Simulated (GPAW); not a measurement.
# Calculated records

```
! title: How the form of the self-energy moves the gap of Cs2AgBiBr6 (Fm-3m)
! method: DFT, LDA, plane waves, PAW (and 3 further levels or steps)
! program: GPAW 26.7.0
! settings of one run: cutoff 450 eV, GPAW PAW setups 1.2.1 data release, 2×2×2 k-mesh, nbands 1202
! notes: The cell and positions come from the Crystallography Open Database and are kept as given unless a step says otherwise. Limits: no spin-orbit coupling. Bands and cutoff are finite, so the gap is not at the basis limit. The miss can reach some tenths of an eV and take either sign; the mesh is an error of its own. The program warns of a poor linear fit in the extrapolation of some level, so the extrapolated values are rough. The 2×2×2 mesh is coarse for this cell, which bears on the long-range parts of exchange and screening.
! G0W0, Godby-Needs plasmon pole: 2.083 eV
! one-shot HSE06: 2.236 eV
! G0W0, extrapolated in the cutoff: 2.177 eV
! one-shot Hartree-Fock: 7.801 eV
! G0W0, full frequency, Hilbert transform: 2.079 eV
! known limits: not at the basis limit; d shell near the gap, gap tends to lie low; no spin-orbit coupling; coarse k mesh
CELL_PARAMETERS angstrom
0.00000 5.61610 5.61610
5.61610 0.00000 5.61610
5.61610 5.61610 0.00000
ATOMIC_POSITIONS crystal
Cs 0.25000 0.25000 0.25000
Cs 0.75000 0.75000 0.75000
Ag 0.50000 0.50000 0.50000
Bi 0.00000 0.00000 0.00000
Br 0.25055 0.74945 0.25055
Br 0.25055 0.74945 0.74945
Br 0.74945 0.25055 0.74945
Br 0.74945 0.25055 0.25055
Br 0.25055 0.25055 0.74945
Br 0.74945 0.74945 0.25055
```

Wall times in the study that this comes from, which may hold more runs than are used here (GPAW, Cs2AgBiBr6, 10 atoms, cutoff 450 eV), on shared hosts:

| run | level | k-mesh | bands | screening cutoff | frequencies | hardware | wall time |
| --- | --- | --- | --- | --- | --- | --- | --- |
| SCF | LDA | 4×4×4 | – | – | – | 8 MPI ranks of Arm Neoverse V1 | 38 s |
| states at fixed density | LDA | 2×2×2 | 1202 | – | – | 3 MPI ranks of Arm Neoverse V1 | 8.2 min |
| G0W0 | LDA | 2×2×2 | 554 | 78 eV | plasmon pole | 8 MPI ranks of Arm Neoverse V1 | 3.8 min |
| hybrid levels | HSE06 on LDA | 2×2×2 | – | – | – | 8 MPI ranks of Arm Neoverse V1 | 5.4 s |
| G0W0 | LDA | 2×2×2 | – | 130 eV | plasmon pole | 8 MPI ranks of Arm Neoverse V1 | 39 min |
| hybrid levels | Hartree-Fock on LDA | 2×2×2 | – | – | – | 8 MPI ranks of Arm Neoverse V1 | 5.4 s |
| G0W0 | LDA | 2×2×2 | 554 | 78 eV | full frequency | 8 MPI ranks of Arm Neoverse V1 | 11 min |

Each time is that of one step. Some steps read the files of earlier runs, which need not all be listed here.

[Paths, hosts, dates, memory and timing lines, banners, echoed tables and standing remarks are left out of the program output.]

[Logs are printed without paths, hosts, clocks, repeated set-up lines and the standing remarks that a program may print on its own settings, such as how far it seeks lower states.]

[Runs of the session that timed out or met a known fault of the program may be left out.]

[Hosts, paths, dates, database ids (printed as entryN), source tags and the programs' standing remarks are cut or masked in the printed files.]
